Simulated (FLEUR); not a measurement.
# EuZn2As2: cost and accuracy of the basis cutoff

Aim: see how far the moments of EuZn2As2 move with the basis cutoff, and what each rung costs.

Main program and level: FLEUR MaX-R8.1; PBE with U = 6.7 eV, J = 0.7 eV on Eu f; all-electron FLAPW, Dirac cores, scalar-relativistic bands.

**1. The starting structure**

The structure is trigonal, space group P-3m1 (No. 164). The conventional cell has a = 4.207 Å, b = 4.207 Å, c = 7.088 Å, α = 90.00°, β = 90.00°, γ = 120.00°. Nearest to Eu lie 6 As at 3.08 Å. Zn has 4 As at 2.53 to 2.59 Å nearest. As has 4 Zn at 2.53 to 2.59 Å and 3 Eu at 3.08 Å nearest. Farther neighbours are not listed.

As a file:

```cif
data_structure
_symmetry_space_group_name_H-M 'P 1'
_symmetry_Int_Tables_number 1
_cell_length_a 4.2070
_cell_length_b 4.2070
_cell_length_c 7.0876
_cell_angle_alpha 90.000
_cell_angle_beta 90.000
_cell_angle_gamma 120.000
_cell_volume 108.64
loop_
_atom_site_label
_atom_site_type_symbol
_atom_site_fract_x
_atom_site_fract_y
_atom_site_fract_z
_atom_site_occupancy
Eu1 Eu 0.00000 0.00000 0.00000 1
Zn2 Zn 0.66667 0.33333 0.36751 1
Zn3 Zn 0.33333 0.66667 0.63249 1
As4 As 0.66667 0.33333 0.73305 1
As5 As 0.33333 0.66667 0.26695 1
```

The cell comes from a database of computed structures and need not be the stable phase.

**2. Rung 1 (Kmax 2.16 1/bohr), start ferro +**

The ladder starts at a small basis and climbs, to see from where on the results stand still.

The file n_mmp_mat seeds the f occupations with whole cubic orbitals by Hund's first rule, so that the U acts from the first pass. inpgen writes inp.xml from crystal.txt; cutoffs, mixing, functional, smearing and local orbitals are then set in the file. The k list default-1 (kpts.xml, not shown) is a Γ-centred 8×8×4 mesh; where the ranks do not divide the number of points, some are split in two of half the weight.

inp.xml reads:

```
<?xml version="1.0" encoding="UTF-8" standalone="no"?>
<fleurInput fleurInputVersion="0.39">
   <comment>
      EuZn2As2
   </comment>
   <calculationSetup>
      <cutoffs Kmax="2.16" Gmax="6.5" GmaxXC="6.5" numbands="0"/>
      <scfLoop itmax="130" minDistance="0.0001" maxIterBroyd="15" imix="Anderson" alpha="0.05" precondParam="0.0" spinf="2.0" sdNocoIR="T"/>
      <coreElectrons ctail="T" frcor="F" kcrel="0" coretail_lmax="0"/>
      <xcFunctional name="pbe" relativisticCorrections="F"/>
      <magnetism jspins="2"/>
      <soc l_soc="F" theta="0.0" phi="0.0" spav="F"/>
      <expertModes spex="0" secvar="F"/>
      <geometryOptimization l_f="F" forcealpha="1.0" forcemix="BFGS" epsdisp="0.00001" epsforce="0.00001"/>
      <ldaU l_linMix="F" mixParam="0.05" spinf="1.0"/>
   </calculationSetup>
   <cell>
      <bzIntegration valenceElectrons="71.0" mode="hist" fermiSmearingEnergy="0.00110248">
         <kPointListSelection listName="default-1"/>
         <xi:include xmlns:xi="http://www.w3.org/2001/XInclude" href="kpts.xml"> </xi:include>
      </bzIntegration>
      <xi:include xmlns:xi="http://www.w3.org/2001/XInclude" href="sym.xml"> </xi:include>
      <bulkLattice scale="1.0">
         <bravaisMatrix>
            <row-1>    7.9500911685590090    -0.0000000000377945     0.0000000000000000</row-1>
            <row-2>   -3.9750455842606076     6.8849809143768255     0.0000000000000000</row-2>
            <row-3>    0.0000000000000000     0.0000000000000000    13.3936180668266296</row-3>
         </bravaisMatrix>
      </bulkLattice>
   </cell>
   <atomSpecies>
      <species name="Europium (7.001" element="Eu" atomicNumber="63">
         <mtSphere radius="2.8" gridPoints="925" logIncrement="0.014"/>
         <atomicCutoffs lmax="10" lnonsphr="8"/>
         <electronConfig flipSpins="F">
            <coreConfig>(1s1/2) (2s1/2) (2p1/2) (2p3/2) (3s1/2) (3p1/2) (3p3/2) (4s1/2) (3d3/2) (3d5/2) (4p1/2) (4p3/2) (4d3/2) (4d5/2)</coreConfig>
            <valenceConfig>(5s1/2) (5p1/2) (5p3/2) (6s1/2) (4f5/2) (4f7/2)</valenceConfig>
            <stateOccupation state="(4f5/2)" spinUp="3.0" spinDown="0.0"/>
            <stateOccupation state="(4f7/2)" spinUp="4.0" spinDown="0.0"/>
         </electronConfig>
         <energyParameters s="6" p="6" d="5" f="4"/>
         <ldaU l="3" U="6.7" J="0.7" l_amf="F"/>
         <lo type="SCLO" l="0" n="5" eDeriv="0"/>
         <lo type="SCLO" l="1" n="5" eDeriv="0"/>
      </species>
      <species name="Zinc (Zn)" element="Zn" atomicNumber="30">
         <mtSphere radius="2.33" gridPoints="771" logIncrement="0.016"/>
         <atomicCutoffs lmax="8" lnonsphr="6"/>
         <electronConfig flipSpins="F">
            <coreConfig>(1s1/2) (2s1/2) (2p1/2) (2p3/2) (3s1/2) (3p1/2) (3p3/2)</coreConfig>
            <valenceConfig>(4s1/2) (3d3/2) (3d5/2)</valenceConfig>
         </electronConfig>
         <energyParameters s="4" p="4" d="3" f="4"/>
      </species>
      <species name="Arsenic (As)" element="As" atomicNumber="33">
         <mtSphere radius="2.33" gridPoints="771" logIncrement="0.016"/>
         <atomicCutoffs lmax="8" lnonsphr="6"/>
         <electronConfig flipSpins="F">
            <coreConfig>(1s1/2) (2s1/2) (2p1/2) (2p3/2) (3s1/2) (3p1/2) (3p3/2)</coreConfig>
            <valenceConfig>(4s1/2) (3d3/2) (3d5/2) (4p1/2) (4p3/2)</valenceConfig>
            <stateOccupation state="(4p1/2)" spinUp="0.500000" spinDown="0.500000"/>
            <stateOccupation state="(4p3/2)" spinUp="1.000000" spinDown="1.000000"/>
         </electronConfig>
         <energyParameters s="4" p="4" d="3" f="4"/>
      </species>
   </atomSpecies>
   <atomGroups>
      <atomGroup species="Europium (7.001">
         <relPos label="                   1">.0000000000 .0000000000 .0000000000</relPos>
         <force calculate="T" relaxXYZ="TTT"/>
      </atomGroup>
      <atomGroup species="Zinc (Zn)">
         <relPos label="                   2">-1.000/3.000 1.000/3.000 .3675067300</relPos>
         <relPos label="                   3">1.000/3.000 -1.000/3.000 -.3675067300</relPos>
         <force calculate="T" relaxXYZ="TTT"/>
      </atomGroup>
      <atomGroup species="Arsenic (As)">
         <relPos label="                   4">-1.000/3.000 1.000/3.000 -.2669468700</relPos>
         <relPos label="                   5">1.000/3.000 -1.000/3.000 .2669468700</relPos>
         <force calculate="T" relaxXYZ="TTT"/>
      </atomGroup>
   </atomGroups>
   <output dos="F" band="F" slice="F">
      <bandDOS minEnergy="-.5*Htr" maxEnergy="0.5*Htr" sigma="0.015" storeEVData="T"/>
      <plotting iplot="0" polar="F">
         <plot TwoD="T" vec1="  1.0  0.0  0.0" vec2="  0.0  1.0  0.0" vec3="  0.0  0.0  1.0" zero="  0.0  0.0  0.0" file="plot"/>
      </plotting>
      <moessbauerParams electricFieldGradient="F" isomerShift="F" coreHyperfine="F" valenceHyperfine="F"/>
   </output>
</fleurInput>
```

crystal.txt reads:

```
EuZn2As2
&input film=F cartesian=F /
4.20700707106  -0.00000000002  0.00000000000
-2.10350353552  3.64337499744  0.00000000000
0.00000000000  0.00000000000  7.08759745260
1.8897261246
1.0 1.0 1.0

5
63 0.00000000000  0.00000000000  0.00000000000 : 7.001
30 0.66666666667  0.33333333333  0.36750673000
30 0.33333333333  0.66666666667  0.63249327000
33 0.66666666667  0.33333333333  0.73305313000
33 0.33333333333  0.66666666667  0.26694687000

&kpt div1=8 div2=8 div3=4 gamma=T /
```

Started as:

```
$ OMP_NUM_THREADS=1 inpgen -f crystal.txt > inpgen.log  # inp.xml is then edited as shown
$ OMP_NUM_THREADS=1 mpirun -n 4 fleur_MPI > fleur.log
```

What it wrote:

```text
Welcome to FLEUR        (www.flapw.de)
      MaX-Release 8.1          (www.max-centre.eu)

 ========== k-point set info ==========
 Selected k-point list: default-1
 k-point list type: mesh
 0 x 0 x 0
 Number of k points: 36

 ------------Calculation Setup---------------------------
 Number of MPI-tasks      :            4
 Number of PE/node        :            4
 Number of OMP-threads    :            1
 k-points in parallel     :            4
 pe's per k-point         :            1
 No of k-point loops      :            9
 Eigenvalue solver        :       lapack
 Number of basis functions:          165
 Approximate size of matrices (H+S) per k-point:         0.000 GB
 --------------------------------------------------------
 Iteration:     1   Distance:      42.65337662 me/bohr^3
 Iteration:     2   Distance:      31.99036406 me/bohr^3
 Iteration:     3   Distance:       9.69174851 me/bohr^3
 Iteration:     4   Distance:       9.40459127 me/bohr^3
 Iteration:     5   Distance:       3.56561864 me/bohr^3
 Iteration:     6   Distance:       5.25045647 me/bohr^3
 Iteration:     7   Distance:       1.24811136 me/bohr^3
 Iteration:     8   Distance:       0.88960406 me/bohr^3
 Iteration:     9   Distance:       0.44781753 me/bohr^3
 Iteration:    10   Distance:       0.20904466 me/bohr^3
 Iteration:    11   Distance:       0.08528509 me/bohr^3
 Iteration:    12   Distance:       0.05235860 me/bohr^3
 Iteration:    13   Distance:       0.01600800 me/bohr^3
 Iteration:    14   Distance:       0.01225060 me/bohr^3
 Iteration:    15   Distance:       0.00482719 me/bohr^3
 Iteration:    16   Distance:       0.00413808 me/bohr^3
 Iteration:    17   Distance:       0.00175591 me/bohr^3
 Iteration:    18   Distance:       0.00081393 me/bohr^3
 Iteration:    19   Distance:       0.00040002 me/bohr^3
 Iteration:    20   Distance:       0.00015369 me/bohr^3
 Iteration:    21   Distance:       0.00013106 me/bohr^3
 Iteration:    22   Distance:       0.00008308 me/bohr^3

 ********************************************************************
 Run finished successfully
 Stop message:
   all done
 ********************************************************************

--- out.xml (last complete iteration) ---
<iteration numberForCurrentRun="   22" overallNumber="   22">
         [... left out ...]
         <bandgap value="0.0496416342" units="eV"/>
         <sumValenceSingleParticleEnergies value="-32.1630976652" units="Htr"/>
         <FermiEnergy value="0.1987435424" units="Htr"/>
         <valenceDensity>
            <mtCharges spin="1">
               <mtCharge atomType="1" total="10.8458406" s="1.0464597" p="2.9323834" d="0.2022744" f="6.6532327"/>
               <mtCharge atomType="2" total="5.2544743" s="0.3181214" p="0.2374602" d="4.6824719" f="0.0112692"/>
               <mtCharge atomType="3" total="6.6267575" s="0.6940918" p="0.9682847" d="4.9383617" f="0.0164282"/>
            </mtCharges>
            <mtCharges spin="2">
               <mtCharge atomType="1" total="4.1284165" s="1.0352987" p="2.9087319" d="0.1448844" f="0.0302499"/>
               <mtCharge atomType="2" total="5.2658217" s="0.3252870" p="0.2445370" d="4.6818606" f="0.0096519"/>
               <mtCharge atomType="3" total="6.6479113" s="0.6991283" p="0.9906592" d="4.9366446" f="0.0138848"/>
            </mtCharges>
            <spinDependentCharge spin="1" total="39.0004061" interstitial="4.3921020" mtSpheres="34.6083040"/>
            <spinDependentCharge spin="2" total="31.9995939" interstitial="4.0437114" mtSpheres="27.9558825"/>
            <totalCharge value="71.0000000000"/>
         </valenceDensity>
         [... left out ...]
         <magneticMomentsInMTSpheres units="muBohr">
            <globalMagMoment atomType="1" vec="0.00000   0.00000   6.71743"/>
            <localMagMoment atomType="1" vec="0.00000   0.00000   6.71743"/>
            <globalMagMoment atomType="2" vec="0.00000   0.00000  -0.01135"/>
            <localMagMoment atomType="2" vec="0.00000   0.00000  -0.01135"/>
            <globalMagMoment atomType="3" vec="0.00000   0.00000  -0.02115"/>
            <localMagMoment atomType="3" vec="0.00000   0.00000  -0.02115"/>
         </magneticMomentsInMTSpheres>
         [... left out ...]
         <totalEnergy value="   -18965.2281323646" units="Htr">
            <sumOfEigenvalues value="   -11372.5359282779">
               <coreElectrons value="-11340.3728306128"/>
               <valenceElectrons value="-32.1630976652"/>
            </sumOfEigenvalues>
            <densityCoulombPotentialIntegral value="-30730.8605663414"/>
            <densityEffectivePotentialIntegral value="-31452.4771247518"/>
            <chargeDenXCDenIntegral value="-553.6660860688"/>
            <FockExchangeEnergyValence value="0.0000000000"/>
            <FockExchangeEnergyCore value="0.0000000000"/>
         [... left out ...]
            <dftUCorrection value="-0.6971900425"/>
            <tkbTimesEntropy value="0.0000180158"/>
            <freeEnergy value="-18965.2281503804"/>
            <extrapolationTo0K value="-18965.2281413725"/>
         </totalEnergy>
         [... left out ...]
         <ldaUDensityMatrixConvergence>
            <distance spin="1" distance="0.000001"/>
            <distance spin="2" distance="0.000000"/>
         </ldaUDensityMatrixConvergence>
         <densityConvergence units="me/bohr^3">
            <chargeDensity spin="1" distance="0.0000462480"/>
            <chargeDensity spin="2" distance="0.0000550000"/>
            <overallChargeDensity distance="0.0000830839"/>
            <spinDensity distance="0.0000585218"/>
         </densityConvergence>
      </iteration>
```

The job ended after 20 s (4 MPI ranks of Arm Neoverse V1, shared host; peak memory 0.32 GiB; 79 s of CPU time).

Spin moment in the muffin-tin sphere by atom:

```
atom  spin moment in the muffin-tin sphere (μB)
 Eu1                                       6.72
 Zn2                                      -0.01
 Zn3                                      -0.01
 As4                                      -0.02
 As5                                      -0.02
```

Numbers from this step:

```yaml
free_energy: -516070.1484 eV
program_s_band_gap_on_this_mesh_in_a_metal_only_a_level_spacing: 0.04964 eV
magnetization: 7.001 μB
final_state: ferromagnetic
```

After 22 cycles the largest moment stands at 6.72 μB.

**3. Rung 2 (Kmax 2.7 1/bohr), start ferro +**

Changes to inp.xml since step 2:

```diff
@@ -6,3 +6,3 @@
    <calculationSetup>
-      <cutoffs Kmax="2.16" Gmax="6.5" GmaxXC="6.5" numbands="0"/>
+      <cutoffs Kmax="2.7" Gmax="8.1" GmaxXC="8.1" numbands="0"/>
       <scfLoop itmax="130" minDistance="0.0001" maxIterBroyd="15" imix="Anderson" alpha="0.05" precondParam="0.0" spinf="2.0" sdNocoIR="T"/>
```

crystal.txt is that of step 2.

What it wrote:

```text
[banner, memory and clock lines left out]
Welcome to FLEUR        (www.flapw.de)
      MaX-Release 8.1          (www.max-centre.eu)

 ========== k-point set info ==========
 Selected k-point list: default-1
 k-point list type: mesh
 0 x 0 x 0
 Number of k points: 36

 [... set-up left out ...]
 Iteration:     1   Distance:      13.39487279 me/bohr^3
 Iteration:     2   Distance:      10.77732131 me/bohr^3
 Iteration:     3   Distance:       4.51289822 me/bohr^3
 Iteration:     4   Distance:       4.09899874 me/bohr^3
 Iteration:     5   Distance:       1.71881659 me/bohr^3
 Iteration:     6   Distance:       0.90093882 me/bohr^3
 Iteration:     7   Distance:       0.89227773 me/bohr^3
 Iteration:     8   Distance:       0.23411389 me/bohr^3
[... lines left out ...]
 Iteration:    14   Distance:       0.00096288 me/bohr^3
 Iteration:    15   Distance:       0.00090790 me/bohr^3
 Iteration:    16   Distance:       0.00080802 me/bohr^3
 Iteration:    17   Distance:       0.00046048 me/bohr^3
 Iteration:    18   Distance:       0.00025427 me/bohr^3
 Iteration:    19   Distance:       0.00009922 me/bohr^3

 ********************************************************************
 Run finished successfully
 Stop message:
   all done
 ********************************************************************

--- out.xml (last complete iteration) ---
<iteration numberForCurrentRun="   19" overallNumber="   19">
         [... left out ...]
         <bandgap value="0.3090176314" units="eV"/>
         <sumValenceSingleParticleEnergies value="-26.5644899146" units="Htr"/>
         <FermiEnergy value="0.2340448665" units="Htr"/>
         [... left out ...]
         <magneticMomentsInMTSpheres units="muBohr">
            <globalMagMoment atomType="1" vec="0.00000   0.00000   6.94328"/>
            <globalMagMoment atomType="2" vec="0.00000   0.00000  -0.00768"/>
            <globalMagMoment atomType="3" vec="0.00000   0.00000  -0.02752"/>
         </magneticMomentsInMTSpheres>
         [... left out ...]
         <totalEnergy value="   -18966.7635002416" units="Htr">
            <sumOfEigenvalues value="   -11347.9312913155">
               <coreElectrons value="-11321.3668014009"/>
               <valenceElectrons value="-26.5644899146"/>
            </sumOfEigenvalues>
         [... left out ...]
            <freeEnergy value="-18966.7635011522"/>
            <extrapolationTo0K value="-18966.7635006969"/>
         </totalEnergy>
         [... left out ...]
         <ldaUDensityMatrixConvergence>
            <distance spin="1" distance="0.000002"/>
            <distance spin="2" distance="0.000000"/>
         </ldaUDensityMatrixConvergence>
         <densityConvergence units="me/bohr^3">
            <chargeDensity spin="1" distance="0.0000782707"/>
            <chargeDensity spin="2" distance="0.0000524903"/>
            <overallChargeDensity distance="0.0000889836"/>
            <spinDensity distance="0.0000992219"/>
         </densityConvergence>
      </iteration>
```

Wall time 26 s (4 MPI ranks); peak memory 0.29 GiB.

Spin moment in the muffin-tin sphere by atom:

```
atom  spin moment in the muffin-tin sphere (μB)
 Eu1                                       6.94
 Zn2                                      -0.01
 Zn3                                      -0.01
 As4                                      -0.03
 As5                                      -0.03
```

Numbers from this step:

```
free energy                                                       : -516111.9275 eV
program's band gap on this mesh (in a metal only a level spacing) : 0.3090 eV
magnetization                                                     : 7.000 μB
final state                                                       : ferromagnetic
```

The largest moment moves by +0.23 μB from rung 1, at 1.3 times its CPU time.

**4. Rung 3 (Kmax 3.24 1/bohr), start ferro +**

Changes to inp.xml since step 3:

```diff
@@ -6,3 +6,3 @@
    <calculationSetup>
-      <cutoffs Kmax="2.7" Gmax="8.1" GmaxXC="8.1" numbands="0"/>
+      <cutoffs Kmax="3.24" Gmax="9.7" GmaxXC="9.7" numbands="0"/>
       <scfLoop itmax="130" minDistance="0.0001" maxIterBroyd="15" imix="Anderson" alpha="0.05" precondParam="0.0" spinf="2.0" sdNocoIR="T"/>
```

crystal.txt is that of step 3.

What it wrote:

```text
[banner, memory and clock lines left out]
Welcome to FLEUR        (www.flapw.de)
      MaX-Release 8.1          (www.max-centre.eu)

 ========== k-point set info ==========
 Selected k-point list: default-1
 k-point list type: mesh
 0 x 0 x 0
 Number of k points: 36

 [... set-up left out ...]
 Iteration:     1   Distance:       8.28430895 me/bohr^3
 Iteration:     2   Distance:       6.95221338 me/bohr^3
 Iteration:     3   Distance:       3.88107455 me/bohr^3
 Iteration:     4   Distance:       2.33977910 me/bohr^3
 Iteration:     5   Distance:       1.31890207 me/bohr^3
[...]
[... left out ...]
            <freeEnergy value="-18966.9872749932"/>
            <extrapolationTo0K value="-18966.9872744739"/>
         </totalEnergy>
         [... left out ...]
         <ldaUDensityMatrixConvergence>
            <distance spin="1" distance="0.000000"/>
            <distance spin="2" distance="0.000000"/>
         </ldaUDensityMatrixConvergence>
         <densityConvergence units="me/bohr^3">
            <chargeDensity spin="1" distance="0.0000376369"/>
            <chargeDensity spin="2" distance="0.0000264110"/>
            <overallChargeDensity distance="0.0000476248"/>
            <spinDensity distance="0.0000442723"/>
         </densityConvergence>
      </iteration>
```

Run time: 47 s. Hardware: 4 MPI ranks; peak memory 0.32 GiB; 3.1 min of CPU time.

Numbers from this step:

| Item | Value |
| --- | --- |
| free energy | -516118.0167 eV |
| program's band gap on this mesh (in a metal only a level spacing) | 0.2839 eV |
| magnetization | 7.000 μB |
| final state | ferromagnetic |
| largest moment | 6.956 μB |

The largest moment moves by +0.01 μB from rung 2, at 1.8 times its CPU time.

(Part 1 of 2 ends here.)

[Logs and program files are shortened in this print: banners, set-up blocks, solver, clock and traceback lines can be left out without a mark of their own.]

[Logs are printed without paths, hosts, clocks, repeated set-up lines and the standing remarks that a program may print on its own settings, such as how far it seeks lower states.]

[Hosts, paths, dates, database ids (printed as entryN), source tags and the programs' standing remarks are cut or masked in the printed files.]

[Where a cell is said to come from a database of computed structures, the database is the Materials Project.]
